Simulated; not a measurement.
# NaI (Fm-3m):I_i (8-fold void), thermodynamic levels from a 54-atom cell

Wanted: the transition levels of a self-interstitial in NaI (Fm-3m), from a cell of 54 host atoms with 1 I put in.

Program: an electronic-structure code. Level of theory: place-levels on PBEsol runs: charge-transition levels and formation energies with image-charge correction and potential alignment at the atomic sites; PAW set soft_1. Results are calculated unless marked as measured.

### Step 1. Starting point

The cell holds 55 atoms: 27 Na and 28 I. Its edges and angles: a = 13.582 Å, b = 13.582 Å, c = 13.582 Å, α = 60.0°, β = 60.0°, γ = 60.0°. It derives from NaI (space group Fm-3m). Nearest the centre at fractional (0.750, 0.083, 0.750): I55 at 0.00 Å, I54 at 2.77 Å, Na41 at 2.77 Å, Na5 at 2.77 Å, I24 at 2.77 Å, Na37 at 2.77 Å, I40 at 2.77 Å, Na47 at 2.77 Å.

Known beforehand: the electronic dielectric constant, 3.48, and the static one, 7.34, from a response run on this crystal (DFPT, PBEsol) at that run's own cell.

The cell's shortest repeat is 13.6 Å.

### Step 2. Charge states

A transition level is the Fermi level at which two charge states cost the same, so each charge needs its own total energy, at its own relaxed structure.

Each atom starts 0.05 Å or so off its site in a random direction: a symmetric start keeps its symmetry, and would miss off-centre moves and Jahn–Teller distortions. Forces are taken at one point at (¼, ¼, ¼). The cell holds 1 electron more than the neutral one, with a uniform background that keeps it neutral on the whole.

The sampling was tested on the host first: at the k-points planned (1x1x1 shifted 0.25 0.25 0.25) its energy lies 0.013 eV an atom from the dense-mesh value, under the bound of 0.02 eV set for this test; that bounds the host's error, not the defect's.

One state's input; the others differ in charge, spin, start and seed, and in occupations where the table says so.

File qm1.relax/input.yaml:

```yaml
crystal:
  lattice:
    - [0.0, 9.60390783, 9.60390783]
    - [9.60390783, 0.0, 9.60390783]
    - [9.60390783, 9.60390783, 0.0]
  atoms:
    - { symbol: Na, position: [0.0, 0.0, 0.0] }
    - { symbol: I, position: [0.16666667, 0.16666667, 0.16666667] }
    - { symbol: Na, position: [0.0, 0.0, 0.33333333] }
[... 1 atom line left out ...]
    - { symbol: Na, position: [0.0, 0.0, 0.66666667] }
[... 7 atom lines left out ...]
    - { symbol: Na, position: [0.0, 0.66666667, 0.0] }
[... 2 atom lines left out ...]
    - { symbol: I, position: [0.16666667, 0.83333333, 0.5] }
    - { symbol: Na, position: [0.0, 0.66666667, 0.66666667] }
    - { symbol: I, position: [0.16666667, 0.83333333, 0.83333333] }
    - { symbol: Na, position: [0.33333333, 0.0, 0.0] }
[... 2 atom lines left out ...]
    - { symbol: I, position: [0.5, 0.16666667, 0.5] }
[... 1 atom line left out ...]
    - { symbol: I, position: [0.5, 0.16666667, 0.83333333] }
[... 7 atom lines left out ...]
    - { symbol: I, position: [0.5, 0.83333333, 0.16666667] }
[... 3 atom lines left out ...]
    - { symbol: I, position: [0.5, 0.83333333, 0.83333333] }
    - { symbol: Na, position: [0.66666667, 0.0, 0.0] }
[... 2 atom lines left out ...]
    - { symbol: I, position: [0.83333333, 0.16666667, 0.5] }
    - { symbol: Na, position: [0.66666667, 0.0, 0.66666667] }
    - { symbol: I, position: [0.83333333, 0.16666667, 0.83333333] }
[... 4 atom lines left out ...]
    - { symbol: Na, position: [0.66666667, 0.33333333, 0.66666667] }
[... 1 atom line left out ...]
    - { symbol: Na, position: [0.66666667, 0.66666667, 0.0] }
[... 2 atom lines left out ...]
    - { symbol: I, position: [0.83333333, 0.83333333, 0.5] }
[... 1 atom line left out ...]
    - { symbol: I, position: [0.83333333, 0.83333333, 0.83333333] }
    - { symbol: I, position: [0.75, 0.083333, 0.75] }
  host:
    repeats: [3, 3, 3]
    atoms:
      - { symbol: Na, position: [0.0, 0.0, 0.0] }
      - { symbol: I, position: [0.5, 0.5, 0.5] }
total_charge: -1
basis:
  ecutwfc: 420
  xc_grid: 2
hamiltonian:
  xc: pbesol
  pseudopotentials: { kind: paw, paw: { folder: soft_1 }, xc_functional: pbe }
kpoints:
  mp_grid: { grid: [1, 1, 1], shift: [0.25, 0.25, 0.25] }
scf:
  occupations: { method: fixed }
  max_iter: 80
output:
  forces: true
  charged_corrections:
    epsilon: 3.48
    static_epsilon: 7.34
    defect_position: [0.75, 0.083333, 0.75]
relax:
  f_tol: 0.02
  max_steps: 80
  random_displacement: { amplitude: 0.05, seed: 9226 }
checkpoint:
  write: "../qm1.relax.run"
  compress: false
  write_wavefunctions: true
  write_every: 100000
```

Command:

```console
$ dft run input.yaml --threads 4 --pin off --max-ram 15073MiB --backend cpu --events-out ev --progress --plain --runs-dir out
```

The relaxed structure is kept and the sampling changed to a 2×2×2 shifted mesh.

The run of this state that the levels use, under PBEsol:

File qm1.point/input.yaml:

```yaml
crystal:
  checkpoint: "../qm1.relax.run"
  host: checkpoint
total_charge: -1
basis:
  ecutwfc: 420
  xc_grid: 2
hamiltonian:
  xc: pbesol
  pseudopotentials: { kind: paw, paw: { folder: soft_1 }, xc_functional: pbe }
kpoints:
  mp_grid: { grid: [2, 2, 2], shift: [0.5, 0.5, 0.5] }
scf:
  occupations: { method: fermi_dirac, width: 0.01 }
  max_iter: 80
output:
  forces: true
  eigenvalues: true
  charged_corrections:
    epsilon: 3.48
    static_epsilon: 7.34
    defect_position: [0.75, 0.083333, 0.75]
  eigenstates: { localisation: true }
  populations: true
  band_densities: [{ bands: [v1, v1] }, { bands: [c1, c1] }]
  write_density: true
  write_potential: true
  volumetric_format: npy
checkpoint:
  read: "../qm1.relax.run"
  write: "../qm1.point.run"
  compress: false
  write_wavefunctions: false
  write_every: 100000
```

Relaxations under PBEsol at one point at (¼, ¼, ¼); times on 4 threads of Arm Neoverse V2, shared host:

```csv
charge,moment (μB),occupations,outcome,steps,largest displacement against the far atoms (Å),time
−1,0,fixed,converged,8,0.73,4 min
0,1,fixed,converged,22,2.19,26 min
+1,0,fixed,not converged,-,-,3 min
+1,0,fermi-dirac,converged,14,1.65,9.8 min
+1,2,fixed,converged,14,1.08,22 min
```

Single points under PBEsol at a 2×2×2 shifted mesh; times on 4 threads of Arm Neoverse V2, shared host:

| charge | moment (μB) | occupations | outcome | time |
| --- | --- | --- | --- | --- |
| −1 | 0 | fermi-dirac | converged | 6.1 min |
| 0 | 1 | fermi-dirac | converged | 11 min |
| +1 | 0 | fermi-dirac | converged | 6.7 min |
| +1 | 2 | fermi-dirac | converged | 11 min |

Distances (Å) from I55 to the nearest atoms after relaxation with PBEsol:

| charge | moment (μB) | 1. | 2. | 3. | 4. | 5. | 6. |
| --- | --- | --- | --- | --- | --- | --- | --- |
| −1 | 0 | Na 2.89 | Na 2.90 | Na 2.90 | Na 2.91 | I 3.47 | I 3.47 |
| 0 | 1 | Na 2.93 | Na 2.93 | Na 3.18 | I 3.22 | Na 3.22 | I 3.56 |
| +1 | 0 | I 2.89 | Na 2.95 | Na 2.95 | I 3.05 | Na 3.76 | Na 3.77 |
| +1 | 2 | Na 2.91 | I 3.22 | I 3.22 | I 3.23 | Na 3.33 | Na 3.33 |

### Step 3. Placing the levels, PBEsol

A charged cell interacts with its images and the background, and its potential has another zero than the host's. place-levels removes the first by a point-charge model, screened by the static dielectric constant since the ions have relaxed around the charge, and the second by comparing potentials at atoms far from the defect.

The host is a run of the defect-free crystal in the same cutoffs, grids and k-points, so that basis and sampling errors cancel in part in the differences. The host is run in a cell of 2 atoms on a matching mesh. Its band edges are searched through the zone by a band path, so the gap is smaller than, or equal to, that on the mesh. Chemical potentials are energies per atom of I (solid I2 (Cmce)), run with the same functional and cutoff.

File levels.point.yaml:

```yaml
host:
  run: host.point.run
states: [qm1.point.run, q0_M1.point.run, qp1.point.run, qp1_M2.point.run]
geometry_from:
  qm1.point.run: qm1.relax.run
  q0_M1.point.run: q0_M1.relax.run
  qp1.point.run: qp1.relax_smeared.run
  qp1_M2.point.run: qp1_M2.relax.run
chemical_potentials:
  I:
    energy: -7432.38568
    dataset: "<sha256 of the dataset>"
epsilon: 3.48
static_epsilon: 7.34
vertical:
  - { from: qm1.point.run, to: qm1.point_neutral.run }
  - { from: qp1.point.run, to: qp1.point_neutral.run }
  - { from: qp1_M2.point.run, to: qp1_M2.point_neutral.run }
```

Command:

```console
$ dft place-levels levels.point.yaml -- --threads 4 --pin off --max-ram 15073MiB
```

Numbers of over 12 decimals in the logs are rounded to 6 here.

The program printed:

```text
[... repeated set-up lines and file paths are left out, and long positions are rounded to six places ...]
(+1/0) 1.557 eV above the valence edge, 2.037 eV under the conduction edge
(0/-1) 1.917 eV above the valence edge, 1.678 eV under the conduction edge
formation energy of charge +1: +0.513 eV with the Fermi level at the valence edge
formation energy of charge 0: +2.070 eV with the Fermi level at the valence edge
formation energy of charge -1: +3.987 eV with the Fermi level at the valence edge
vertical -1 to 0: no energy, since no alignment is typed
  the change from vertical[0].from (qm1.point.run) to vertical[0].to (qm1.point_neutral.run): by its potential at epsilon 3.48 it stands at 0.816 0.149 0.817, with an rms radius of about 2.8 Å (1.6 1.6 1.6 Å across the planes of the cell's vectors); [...]
vertical +1 to 0: no energy, since no alignment is typed
  the change from vertical[1].from (qp1.point.run) to vertical[1].to (qp1.point_neutral.run): by its potential at epsilon 3.48 it stands at 0.832 0.942 0.728, with an rms radius of about 4.2 Å (0.0 3.0 3.0 Å across the planes of the cell's vectors); [...]
vertical +1 to 0: no energy, since no alignment is typed
  the change from vertical[2].from (qp1_M2.point.run) to vertical[2].to (qp1_M2.point_neutral.run): by its potential at epsilon 3.48 it stands at 0.795 0.128 0.796, with an rms radius of about 3.2 Å (1.9 1.9 1.9 Å across the planes of the cell's vectors); [...]
  edges by pbesol, gap 3.595 eV; the host is sampled to repeats of 27.16 Å
  the defect's cells are sampled to repeats of 27.16 Å, like sampling
  charge +1: -248026.1771 eV with its correction of +0.476 eV, at epsilon 7.34, aligned at sites: +0.2422 eV, mean over 22 atomic sites at or beyond 6.79 Å from the defect at [0.7500, 0.0833, 0.7500], with +0.000000 for the charge's moments and without [...]
  charge -1: -248016.1778 eV with its correction of +0.023 eV, at epsilon 7.34, aligned at sites: +0.2110 eV, mean over 22 atomic sites at or beyond 6.79 Å from the defect at [0.7500, 0.0833, 0.7500], with +0.000000 for the charge's moments and without [...]
  charge +1: states[3] (qp1_M2.point.run) stands 1.135 eV higher, with a moment of 2.00 μB against 0.00
  of states[2] (qp1.point.run): it parts from the run at its places by a charge that spreads by about 3 Å along one vector (1.9 Å or more is wide), by its potential at epsilon 3.48, taken for that of held ions (one typed too small widens it), where the cell [...]
  of states[1] (q0_M1.point.run): its alignment at atomic sites does not stand: no potential alignment: what the cell's atoms and the host's sites leave over but for strayed atoms and the sites that these left (strays included: atoms with no site: 1; [...]
  of states[0] (qm1.point.run): its alignment with the host at atomic sites is doubtful: the mean over the far sites moves by +0.1978 eV from their farther parts to their nearer, more than 0.05 eV. [...]
  of states[3] (qp1_M2.point.run): its displacements don't fall off away from the defect: farther atoms stand 0.087 Å off the host's places. [...]
  of vertical[0].from (qm1.point.run): its displacements don't fall off away from the defect: farther atoms stand 0.068 Å off the host's places. [...]
  vertical[0].to (qm1.point_neutral.run): levels filled in part (TS 0.008 eV): its energy is of no whole electron's
  of vertical[0].to (qm1.point_neutral.run): its displacements don't fall off away from the defect: farther atoms stand 0.068 Å off the host's places. [...]
  of vertical[1].from (qp1.point.run): its displacements don't fall off away from the defect: farther atoms stand 0.075 Å off the host's places. [...]
  of vertical[1].to (qp1.point_neutral.run): its displacements don't fall off away from the defect: farther atoms stand 0.075 Å off the host's places. [...]
  of vertical[2].from (qp1_M2.point.run): its displacements don't fall off away from the defect: farther atoms stand 0.087 Å off the host's places. [...]
  vertical[2].to (qp1_M2.point_neutral.run): levels filled in part (TS 0.003 eV): its energy is of no whole electron's
  of vertical[2].to (qp1_M2.point_neutral.run): its displacements don't fall off away from the defect: farther atoms stand 0.087 Å off the host's places. [...]
```

Wall time 0.41 s (4 threads of Arm Neoverse V2, shared host).

Levels between the charges placed, in eV above the valence top:

```
        gap (eV)  (+1/0)  (0/−1)
PBEsol      3.59    1.56    1.92
```

Corrections by state:

| charge | moment (μB) | image terms and alignment (eV) | band filling (eV) | ε used | over the lowest of its charge, as the program ranks them, band filling apart (eV) |
| --- | --- | --- | --- | --- | --- |
| +1 | 0.0 | 0.476 | - | 7.34 | 0.000 |
| 0 | 1.0 | 0.000 | - | - | 0.000 |
| −1 | 0.0 | 0.023 | - | 7.34 | 0.000 |
| +1 | 2.0 | 0.452 | - | 7.34 | 1.135 |

The charged structures listed were also run neutral, and place-levels reads from each pair, by the potential or the spins, how wide the charge is by which they differ; that can be the carrier of either run.

| charge | rms radius (Å) | spread where it is widest against the cell (Å) | wide from (Å) | reading |
| --- | --- | --- | --- | --- |
| +1 | 4.2 | 2.98 | 1.92 | wide |
| −1 | 2.8 | 1.62 | 1.92 | narrow |

The neutral runs of these pairs need not share the spin of the lowest neutral state, and very wide values only mean spread over the cell.

From the program's caveats on the states, each cut to its opening words:

- charge +1: it parts from the run at its places by a charge that spreads by about 3 Å along one vector (1.9 Å or more is wide), by its potential at epsilon 3.48, taken for [...]
- charge +1: its displacements don't fall off away from the defect: farther atoms stand 0.075 Å off the host's places
- charge 0 (1 μB): its alignment at atomic sites does not stand: no potential alignment: what the cell's atoms and the host's sites leave over but for strayed atoms and the sites [...]
- charge 0 (1 μB): its moments are held at its close (magnetization.spin_locking), by a field of 0.197 eV a Bohr magneton, and its energy and levels are of the state that this [...]
- charge −1: its alignment with the host at atomic sites is doubtful: the mean over the far sites moves by +0.1978 eV from their farther parts to their nearer, more than [...]
- charge −1: its displacements don't fall off away from the defect: farther atoms stand 0.068 Å off the host's places
- charge +1 (2 μB): its displacements don't fall off away from the defect: farther atoms stand 0.087 Å off the host's places

The host's formation energy from the elements is -1.263 eV per atom; it sets how far the chemical potentials can move.

Limit set by the element alone; other compounds of these elements are not counted. Chemical potentials from the elements' reference states: I 0.00 eV, Na -2.53 eV. Formation energies (I-rich), with the Fermi level at the valence top and at the conduction bottom (gap 3.59 eV):

```csv
charge,at valence top (eV),at conduction bottom (eV),correction included (eV)
+1,0.51,4.11,0.48
0,2.07,2.07,0.00
−1,3.99,0.39,0.02
```

Fermi level (eV), lowest formation energy (eV) and a bar from the least value:
```
     0.00       0.51 ##
     0.33       0.84 ########
     0.65       1.17 ##############
     0.98       1.49 ####################
     1.31       1.82 ##########################
     1.63       2.07 ##############################
     1.96       2.02 #############################
     2.29       1.70 #######################
     2.62       1.37 ##################
     2.94       1.05 ############
     3.27       0.72 ######
     3.59       0.39
```

Limit set by the element alone; other compounds of these elements are not counted. Chemical potentials from the elements' reference states: Na 0.00 eV, I -2.53 eV. Formation energy by charge state (Na-rich; gap 3.59 eV):

```csv
charge,at valence top (eV),at conduction bottom (eV),correction included (eV)
+1,3.04,6.63,0.48
0,4.60,4.60,0.00
−1,6.51,2.92,0.02
```

```
Fermi level (eV)  lowest formation energy (eV)
            0.00                          3.04
            0.33                          3.36
            0.65                          3.69
            0.98                          4.02
            1.31                          4.34
            1.63                          4.60
            1.96                          4.55
            2.29                          4.22
            2.62                          3.90
            2.94                          3.57
            3.27                          3.24
            3.59                          2.92
```

### Step 4. What a wrong or other choice does

A choice is tested by changing it alone.

levels.try0.yaml is levels.point.yaml with these lines changed:

```diff
-epsilon: 3.48
-static_epsilon: 7.34
+epsilon: 4.63
+static_epsilon: 9.76
```

Command:

```console
$ dft place-levels levels.try0.yaml -- --threads 4 --pin off --max-ram 15073MiB
```

The program printed:

```text
(+1/0) 1.596 eV above the valence edge, 1.999 eV under the conduction edge
(0/-1) 1.878 eV above the valence edge, 1.717 eV under the conduction edge
formation energy of charge +1: +0.474 eV with the Fermi level at the valence edge
formation energy of charge 0: +2.070 eV with the Fermi level at the valence edge
formation energy of charge -1: +3.948 eV with the Fermi level at the valence edge
vertical -1 to 0: no energy, since no alignment is typed
vertical +1 to 0: no energy, since no alignment is typed
vertical +1 to 0: no energy, since no alignment is typed
  edges by pbesol, gap 3.595 eV; the host is sampled to repeats of 27.16 Å
[... the lines on each state left out ...]
```

It took 0.48 s on 4 threads of Arm Neoverse V2, shared host.

The change: dielectric constants a third too high.

Levels in eV above the valence top; the changed ones are not the defect's:

```csv
,gap (eV),(+1/0),(0/−1)
changed,3.59,1.60,1.88
as set up,3.59,1.56,1.92
```

The largest shift is 0.04 eV.

### Step 5. Results

```
gap of the host                                                          : 3.59 eV (PBEsol)
level (plus 1/0)                                                         : 1.56 eV above the valence top
level (0/minus 1)                                                        : 1.92 eV above the valence top
lowest of the charges placed, just above the valence top (0.02 eV)       : +1
lowest of the charges placed, just below the conduction bottom (0.02 eV) : −1
lowest formation energy at mid-gap of the charges run, I-rich            : 2.07 eV
lowest formation energy at mid-gap of the charges run, Na-rich           : 4.60 eV
```

In words: Of the charges placed (−1, 0 and +1), the lowest changes at 1.56 eV (+1/0) and 1.92 eV (0/−1) above the valence top, in a gap of 3.59 eV. Charges above +1 and below −1 were not placed, so these runs say nothing of levels that involve them. States placed: +1 at 0 μB and 2 μB; 0 at 1 μB; −1 at 0 μB. Other spin states or structures, where not listed, weren't placed. At charge 0 and +1 the atom put in ends up to 2.0 Å from its starting place, so the name tells the start alone and the levels can join different sites. The program doubts the alignment of potentials for at least one state, a sign that the cell is small. What this leaves open: PBEsol makes the gap too small and tends to spread out bound carriers; spin–orbit coupling, which can matter with heavy atoms, is left out; force components of up to 0.27 eV/Å remain in a run at the final settings.

[Logs are printed without paths, hosts, clocks, repeated set-up lines and the standing remarks that a program may print on its own settings, such as how far it seeks lower states.]

[Hosts, paths, dates, database ids (printed as entryN), source tags and the programs' standing remarks are cut or masked in the printed files.]

[Where a table of states has a column of steps, it counts the stored structures, which are thinned; the runs took as many ionic steps or more.]

[A defect's name tells the site on which it was built; relaxed atoms can leave that site.]

[For some hosts the program warned that the k-mesh of the response run may be too coarse for force constants and the static dielectric constant; such warnings are not shown here.]
